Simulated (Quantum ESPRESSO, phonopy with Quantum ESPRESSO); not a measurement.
# GdAl (Pm-3m): linear response and finite displacements, part 3 of 4

Aim: phonons of GdAl (Pm-3m) by perturbation theory and by displaced supercells.

Quantum ESPRESSO 7.5; DFT PBEsol, scalar-relativistic, plane waves, PseudoDojo norm-conserving, 4f in core pseudopotentials.

So far, highest frequency (cm⁻¹): step 7 (dispersion) 259. The relaxed cell has a = 3.582 Å (conventional setting).

### Step 8. Density of states

Sums over the zone need many more wavevectors than were solved, so the interpolation is sampled on a dense mesh.

File matdyn.in:

```
 &input
    asr='crystal',
    flfrc='x.fc',
    dos=.true.,
    fldos='x.dos',
    nk1=13,
    nk2=13,
    nk3=13,
    deltaE=1.0,
 /
```

On the command line:

```bash
> matdyn.x -in matdyn.in > matdyn.out
```

Numbers of over 12 decimals in the logs are rounded to 6 here.

Output:

```text
[banner, memory and clock lines left out]
Program MATDYN v.7.5

 mass for atomic type   1 not given; uses mass from file x.fc
 mass for atomic type   2 not given; uses mass from file x.fc
 Norm of the difference between old and new effective charges:    0.000000

 Norm of the difference between old and new force-constants:   0.000125904

     Message from routine matdyn:
     Z* not found in file x.fc, TO-LO splitting at q=0 will be absent!

Note: The following floating-point exceptions are signalling: IEEE_UNDERFLOW_FLAG
```

It took 1.6 s on 1 thread of Arm Neoverse V2, shared host.

This step gave:

- share of modes beyond 3i cm⁻¹ on the dense interpolated mesh: 0
- zero-point energy per atom: 29.31 meV
- heat capacity at 300 K: 23.52 J/(mol atoms K)
- vibrational entropy at 300 K: 37.05 J/(mol atoms K)

The phonon density of states has structure finer than the step of the table below, so its rows give means over 5 cm⁻¹, whole bins alone (the curve runs from 0 to 260 cm⁻¹). Peaks (cm⁻¹: height): total 54.0: 0.0457, 75.0: 0.0628, 96.0: 0.0575, 224.0: 0.0869, 258.0: 0.0969; Al 224.0: 0.0823, 258.0: 0.0829; Gd 54.0: 0.0390, 75.0: 0.0585, 96.0: 0.0537, 256.0: 0.0143.

Tetrahedra. Table of phonon density of states by wavenumber; means over each step; values in 1/cm⁻¹/cell:

```csv
wavenumber (cm⁻¹),total,Al,Gd
5,3.9e-5,6.0e-6,3.3e-5
10,1.5e-4,2.3e-5,1.3e-4
15,7.2e-4,1.0e-4,6.1e-4
20,0.00129,1.9e-4,0.00110
25,0.00265,3.9e-4,0.00226
30,0.00614,0.00100,0.00513
35,0.0126,0.00230,0.0103
40,0.0193,0.00354,0.0158
45,0.0231,0.00399,0.0191
50,0.0305,0.00485,0.0256
55,0.0400,0.00577,0.0342
60,0.0305,0.00411,0.0264
65,0.0297,0.00362,0.0261
70,0.0350,0.00352,0.0314
75,0.0538,0.00392,0.0499
80,0.0479,0.00334,0.0446
85,0.0475,0.00333,0.0442
90,0.0399,0.00338,0.0365
95,0.0450,0.00314,0.0418
100,0.0488,0.00274,0.0460
105,0.0371,0.00172,0.0354
110,0.0225,0.00101,0.0214
115,0.0146,5.3e-4,0.0141
120,0.00884,2.3e-4,0.00861
125,0.00243,5.3e-5,0.00238
130,6.8e-5,5.0e-7,6.7e-5
135,0,0,0
140,0,0,0
145,0,0,0
150,0,0,0
155,0,0,0
160,0,0,0
165,0,0,0
170,0,0,0
175,0,0,0
180,0,0,0
185,0,0,0
190,0,0,0
195,0,0,0
200,0,0,0
205,0,0,0
210,0,0,0
215,0.00987,0.00961,2.5e-4
220,0.0402,0.0389,0.00128
225,0.0810,0.0769,0.00407
230,0.0799,0.0754,0.00447
235,0.0784,0.0730,0.00536
240,0.0692,0.0624,0.00677
245,0.0652,0.0568,0.00836
250,0.0679,0.0578,0.0101
255,0.0826,0.0700,0.0127
```

Harmonic thermodynamic functions per atom, summed over the density of states scaled to three modes an atom; melting is ignored. Thermodynamic functions:

| T (K) | F_vib (meV/atom) | S (J/mol-atom/K) | C_V (J/mol-atom/K) |
| --- | --- | --- | --- |
| 0 | 29.31 | 0 | 0 |
| 50 | 28.34 | 5.624 | 9.003 |
| 100 | 23.13 | 14.31 | 16.29 |
| 200 | 0.83 | 27.8 | 21.95 |
| 300 | -33.04 | 37.05 | 23.52 |
| 400 | -75.15 | 43.91 | 24.12 |
| 500 | -123.6 | 49.33 | 24.41 |
| 600 | -177.1 | 53.79 | 24.57 |
| 700 | -234.8 | 57.59 | 24.67 |
| 800 | -296.3 | 60.89 | 24.73 |
| 900 | -360.9 | 63.8 | 24.77 |
| 1000 | -428.4 | 66.41 | 24.81 |

At 300 K the heat capacity has reached 94 % of the Dulong-Petit value.

### Step 9. Modes with the sum rule

A rigid shift of the crystal must cost nothing, but grids and finite bases break this; the acoustic sum rule is imposed before the matrix is diagonalised again.

File dynmat.in:

```
 &input
    fildyn='x.dyn1',
    asr='simple',
    fileig='dynmat.eig',
 /
```

On the command line:

```bash
> dynmat.x -in dynmat.in > dynmat.out
```

Output:

```text
[banner, memory and clock lines left out]
Program DYNMAT v.7.5

     Reading Dynamical Matrix from file x.dyn1
     ...Force constants read
     ...epsilon and Z* not read (not found on file)
     A direction for q was not specified:TO-LO splitting will be absent

     Polarizability (A^3 units)
     multiply by 1.000000 for Clausius-Mossotti correction
         0.000000    0.000000    0.000000
         0.000000    0.000000    0.000000
         0.000000    0.000000    0.000000

     IR activities are in (D/A)^2/amu units

# mode   [cm-1]    [THz]      IR
    1     -0.00   -0.0000    0.0000
    2     -0.00   -0.0000    0.0000
    3      0.00    0.0000    0.0000
    4    222.80    6.6795    0.0000
    5    222.80    6.6795    0.0000
    6    222.80    6.6795    0.0000
```

The job ended after 0.47 s (1 thread).

Unit eigenvectors of the mass-weighted matrix after the sum rule; no LO-TO term. The modes at Γ (shares of kinetic energy by element, %):

```
mode  frequency (cm⁻¹)  symmetry  Gd %  Al %
   1               0.0  acoustic    85    15
   2               0.0  acoustic    85    15
   3               0.0  acoustic    85    15
   4             222.8       T1u    15    85
   5             222.8       T1u    15    85
   6             222.8       T1u    15    85
```

Displacements in mode 4 (222.8 cm⁻¹), the largest set to 1:
```
Gd1  0.00  0.00 -0.17
Al2  0.00  0.00  1.00
```

The rule moves no optical mode by more than 0.1 cm⁻¹.

### Step 10. Sum rules set otherwise: a sum rule for molecules or wires on a crystal

This rule also removes rotations, which suits molecules and not a crystal; it is tried to see the harm.

File dynmat.in:

```
 &input
    fildyn='x.dyn1',
    asr='zero-dim',
    fileig='dynmat.eig',
 /
```

On the command line:

```bash
> dynmat.x -in dynmat.in > dynmat.out
```

Output:

```text
[banner, memory and clock lines left out]
Program DYNMAT v.7.5

     Reading Dynamical Matrix from file x.dyn1
     ...Force constants read
     ...epsilon and Z* not read (not found on file)
     Acoustic Sum Rule: || Z*(ASR) - Z*(orig)|| =    0.000000E+00
     Acoustic Sum Rule: ||dyn(ASR) - dyn(orig)||=    2.445575E-01
     A direction for q was not specified:TO-LO splitting will be absent

     Polarizability (A^3 units)
     multiply by 1.000000 for Clausius-Mossotti correction
         0.000000    0.000000    0.000000
         0.000000    0.000000    0.000000
         0.000000    0.000000    0.000000

     IR activities are in (D/A)^2/amu units

# mode   [cm-1]    [THz]      IR
    1     -0.00   -0.0000    0.0000
    2     -0.00   -0.0000    0.0000
    3      0.00    0.0000    0.0000
    4      0.00    0.0000    0.0000
    5      0.00    0.0000    0.0000
    6    222.72    6.6770    0.0000
```

Elapsed: 0.47 s, on 1 thread.

The run ended normally, but on settings that are not sound.

The fault: a sum rule for molecules or wires on a crystal; 2 optical modes are projected out to zero frequency, as if they were rotations.

For a crystal the rule has to be 'simple' or 'crystal'.

Zone-centre frequencies as printed; negative means imaginary. Modes:

```
mode  frequency (cm⁻¹)
   1                 0
   2                 0
   3                 0
   4                 0
   5                 0
   6             222.7
```

### Step 11. The dispersion under another sum rule (asr no)

The sum rule corrects the force constants themselves, so it can shift branches at any wavevector, low ones most.

File matdyn.in:

```
 &input
    asr='no',
    flfrc='x.fc',
    flfrq='x.freq',
    flvec='x.modes',
    q_in_band_form=.true.,
    q_in_cryst_coord=.true.,
 /
8
  0.0000000   0.0000000   0.0000000   8  ! GAMMA
  0.0000000   0.5000000   0.0000000   8  ! X
  0.5000000   0.5000000   0.0000000   8  ! M
  0.0000000   0.0000000   0.0000000   8  ! GAMMA
  0.5000000   0.5000000   0.5000000   8  ! R
  0.0000000   0.5000000   0.0000000   1  ! X
  0.5000000   0.5000000   0.5000000   8  ! R
  0.5000000   0.5000000   0.0000000   1  ! M
```

On the command line:

```bash
> matdyn.x -in matdyn.in > matdyn.out
```

Output:

```text
[banner, memory and clock lines left out]
Program MATDYN v.7.5

 mass for atomic type   1 not given; uses mass from file x.fc
 mass for atomic type   2 not given; uses mass from file x.fc
     Message from routine matdyn:
     Z* not found in file x.fc, TO-LO splitting at q=0 will be absent!
     Message from routine matdyn:
     Z* not found in file x.fc, TO-LO splitting at q=0 will be absent!

Note: The following floating-point exceptions are signalling: IEEE_UNDERFLOW_FLAG
```

Run time: 0.47 s. Hardware: 1 thread.

This step gave:

- lowest frequency on the path: -4.297 cm⁻¹

Matdyn.x, sum rule no. Phonon branches along the path, in cm⁻¹:

```
    point  branch 1  branch 2  branch 3  branch 4  branch 5  branch 6
        Γ        -4        -4        -4       223       223       223
  halfway        61        61        90       222       222       225
        X        87        87       130       221       221       226
  halfway        60        78        86       230       244       244
        M        27        27        69       238       259       259
  halfway        30        71       106       222       226       244
        Γ        -4        -4        -4       223       223       223
  halfway        77        77        86       237       240       240
        R       126       126       126       257       257       257
  halfway        58        90       106       236       250       253
        X        87        87       130       221       221       226
jump to R       126       126       126       257       257       257
  halfway        91        91       102       248       258       258
        M        27        27        69       238       259       259
```

The phonon branches as a text plot (rows in cm⁻¹):

```
    254 |            *******              ***********     *******
    243 |          **  *  * **          ***       ** *       ****
    232 |        ****** ****  **     ***            *****
    221 |***********        ********* **              ****
    210 |                            *
    199 |
    188 |
    177 |
    166 |
    155 |
    144 |
    133 |       *                                        *
    122 |     ** *                           *****      * **
    111 |    *    *         **             ***   **** **    *
    100 |          *       *  *       **  *      *** *       *
     89 |   *  **** *                *  ** **       ******   **
     78 |     *   ***     **   *        ***       **    *     **
     67 |  * *     * ****** **                        **        *
     56 |   *       *         *       **            **         *
     45 | **         *  **     *** **
     34 | *          **   ****       *                          *
     23 |*             ***    **** **
     12 |*                      **
      1 |                         *
         Γ      X      M          Γ            R        X|R     M
```

At the labelled points the branches move by no more than 4.4 cm⁻¹.

### Step 12. Forces on displaced supercells

Forces on all atoms of a supercell with one atom moved give a row of the force constants; symmetry keeps the number of cells small.

phonopy's generate_displacements, with the cell and distance of the script printed below, gave the displaced supercells; each was written as a pw.x input.

File disp-001.in:

```
 &control
    calculation='scf',
    prefix='x',
    outdir='./tmp',
    pseudo_dir='./pseudo',
    tprnfor=.true.,
 /
 &system
    ibrav=0,
    nat=16,
    ntyp=2,
    ecutwfc=44.0,
    input_dft='pbesol',
    occupations='smearing',
    smearing='mv',
    degauss=0.02,
 /
 &electrons
    conv_thr=1.0d-10,
    mixing_beta=0.7,
    electron_maxstep=100,
 /
ATOMIC_SPECIES
 Gd    157.2500  Gd.upf
 Al     26.9815  Al.upf
CELL_PARAMETERS angstrom
     7.163459280    0.000000000    0.000000000
     0.000000000    7.163459280    0.000000000
     0.000000000    0.000000000    7.163459280
ATOMIC_POSITIONS crystal
 Gd     0.002791947   0.000000000   0.000000000
 Gd     0.500000000   0.000000000   0.000000000
 Gd     0.000000000   0.500000000   0.000000000
 Gd     0.500000000   0.500000000   0.000000000
 Gd     0.000000000   0.000000000   0.500000000
 Gd     0.500000000   0.000000000   0.500000000
 Gd     0.000000000   0.500000000   0.500000000
 Gd     0.500000000   0.500000000   0.500000000
 Al     0.250000000   0.250000000   0.250000000
 Al     0.750000000   0.250000000   0.250000000
 Al     0.250000000   0.750000000   0.250000000
 Al     0.750000000   0.750000000   0.250000000
 Al     0.250000000   0.250000000   0.750000000
 Al     0.750000000   0.250000000   0.750000000
 Al     0.250000000   0.750000000   0.750000000
 Al     0.750000000   0.750000000   0.750000000
K_POINTS automatic
 4 4 4 0 0 0
```

On the command line:

```bash
> OMP_NUM_THREADS=1 pw.x -in disp-001.in > disp-001.out
```

Output:

```text
[banners, grids, parts of the stress and lines that vanish by symmetry left out]
[banner, memory and clock lines left out]
Program PWSCF v.7.5

[...]
Exchange-correlation= PBESOL
                           (   1   4  10   8   0   0   0)
[...]
kinetic-energy cutoff     =      44.0000  Ry
     charge density cutoff     =     176.0000  Ry
     scf convergence threshold =      1.0E-10
[...]
Exchange-correlation= PBESOL
                           (   1   4  10   8   0   0   0)
[...]
8 Sym. Ops. (no inversion) found
[...]
number of k points=    18  Marzari-Vanderbilt smearing, width (Ry)=  0.0200
[...]
c_bands:  1 eigenvalues not converged
[...]
c_bands:  2 eigenvalues not converged
[...]
c_bands:  2 eigenvalues not converged
[...]
c_bands:  1 eigenvalues not converged
[...]
End of self-consistent calculation
[...]
the Fermi energy is    10.1262 ev
!    total energy              =    -701.81148765 Ry
[...]
convergence has been achieved in  15 iterations
[...]
atom    1 type  1   force =    -0.00528572    0.00000000    0.00000000
     atom    2 type  1   force =     0.00222526    0.00000000    0.00000000
     atom    3 type  1   force =    -0.00019541    0.00000000    0.00000000
     atom    4 type  1   force =    -0.00008239    0.00000000    0.00000000
     atom    5 type  1   force =    -0.00019541    0.00000000    0.00000000
     atom    6 type  1   force =    -0.00008239    0.00000000    0.00000000
     atom    7 type  1   force =     0.00023862    0.00000000    0.00000000
     atom    8 type  1   force =     0.00010779    0.00000000    0.00000000
     atom    9 type  2   force =     0.00041542    0.00067382    0.00067382
     atom   10 type  2   force =     0.00040199   -0.00065725   -0.00065725
     atom   11 type  2   force =     0.00041542   -0.00067382    0.00067382
     atom   12 type  2   force =     0.00040199    0.00065725   -0.00065725
     atom   13 type  2   force =     0.00041542    0.00067382   -0.00067382
     atom   14 type  2   force =     0.00040199   -0.00065725    0.00065725
     atom   15 type  2   force =     0.00041542   -0.00067382   -0.00067382
     atom   16 type  2   force =     0.00040199    0.00065725    0.00065725
     Total force =     0.006440     Total SCF correction =     0.000011

     XML data file, charge density, pseudopotentials, collected wavefunctions
```

Wall time 9.1 min (1 thread).

### Step 13. Forces on displaced supercells

disp-002.in, as its differences from disp-001.in of step 12:

```diff
@@ -30,3 +30,3 @@
 ATOMIC_POSITIONS crystal
- Gd     0.002791947   0.000000000   0.000000000
+ Gd     0.000000000   0.000000000   0.000000000
  Gd     0.500000000   0.000000000   0.000000000
@@ -38,3 +38,3 @@
  Gd     0.500000000   0.500000000   0.500000000
- Al     0.250000000   0.250000000   0.250000000
+ Al     0.252791947   0.250000000   0.250000000
  Al     0.750000000   0.250000000   0.250000000
```

On the command line:

```bash
> OMP_NUM_THREADS=1 pw.x -in disp-002.in > disp-002.out
```

Output:

```text
[banners, grids, parts of the stress and lines that vanish by symmetry left out]
[banner, memory and clock lines left out]
Program PWSCF v.7.5

[...]
Exchange-correlation= PBESOL
                           (   1   4  10   8   0   0   0)
[...]
kinetic-energy cutoff     =      44.0000  Ry
     charge density cutoff     =     176.0000  Ry
     scf convergence threshold =      1.0E-10
[...]
Exchange-correlation= PBESOL
                           (   1   4  10   8   0   0   0)
[...]
8 Sym. Ops. (no inversion) found ( 6 have fractional translation)
[...]
number of k points=    18  Marzari-Vanderbilt smearing, width (Ry)=  0.0200
[...]
c_bands:  1 eigenvalues not converged
[...]
c_bands:  1 eigenvalues not converged
[...]
c_bands:  1 eigenvalues not converged
[...]
atom    3 type  1   force =     0.00040366   -0.00065618    0.00065618
     atom    4 type  1   force =     0.00041373    0.00067485   -0.00067485
     atom    5 type  1   force =     0.00040366    0.00065618   -0.00065618
     atom    6 type  1   force =     0.00041373   -0.00067485    0.00067485
     atom    7 type  1   force =     0.00040366   -0.00065618   -0.00065618
     atom    8 type  1   force =     0.00041373    0.00067485    0.00067485
     atom    9 type  2   force =    -0.00400909    0.00000000    0.00000000
     atom   10 type  2   force =     0.00021741    0.00000000    0.00000000
     atom   11 type  2   force =     0.00028475    0.00000000    0.00000000
     atom   12 type  2   force =    -0.00001058    0.00000000    0.00000000
     atom   13 type  2   force =     0.00028475    0.00000000    0.00000000
     atom   14 type  2   force =    -0.00001058    0.00000000    0.00000000
     atom   15 type  2   force =    -0.00015812    0.00000000    0.00000000
     atom   16 type  2   force =     0.00013188    0.00000000    0.00000000
     Total force =     0.004975     Total SCF correction =     0.000028

     XML data file, charge density, pseudopotentials, collected wavefunctions


[key lines of the parts left out:]
!    total energy              =    -701.81151180 Ry
the Fermi energy is    10.1262 ev
convergence has been achieved in  15 iterations
```

Wall time 9.2 min (1 thread).

(Continued in part 4 of 4.)

[Host names and launcher messages were left out of these logs when they were recorded.]

[Logs are printed without paths, hosts, clocks, repeated set-up lines and the standing remarks that a program may print on its own settings, such as how far it seeks lower states.]

[Hosts, paths, dates, database ids (printed as entryN), source tags and the programs' standing remarks are cut or masked in the printed files.]
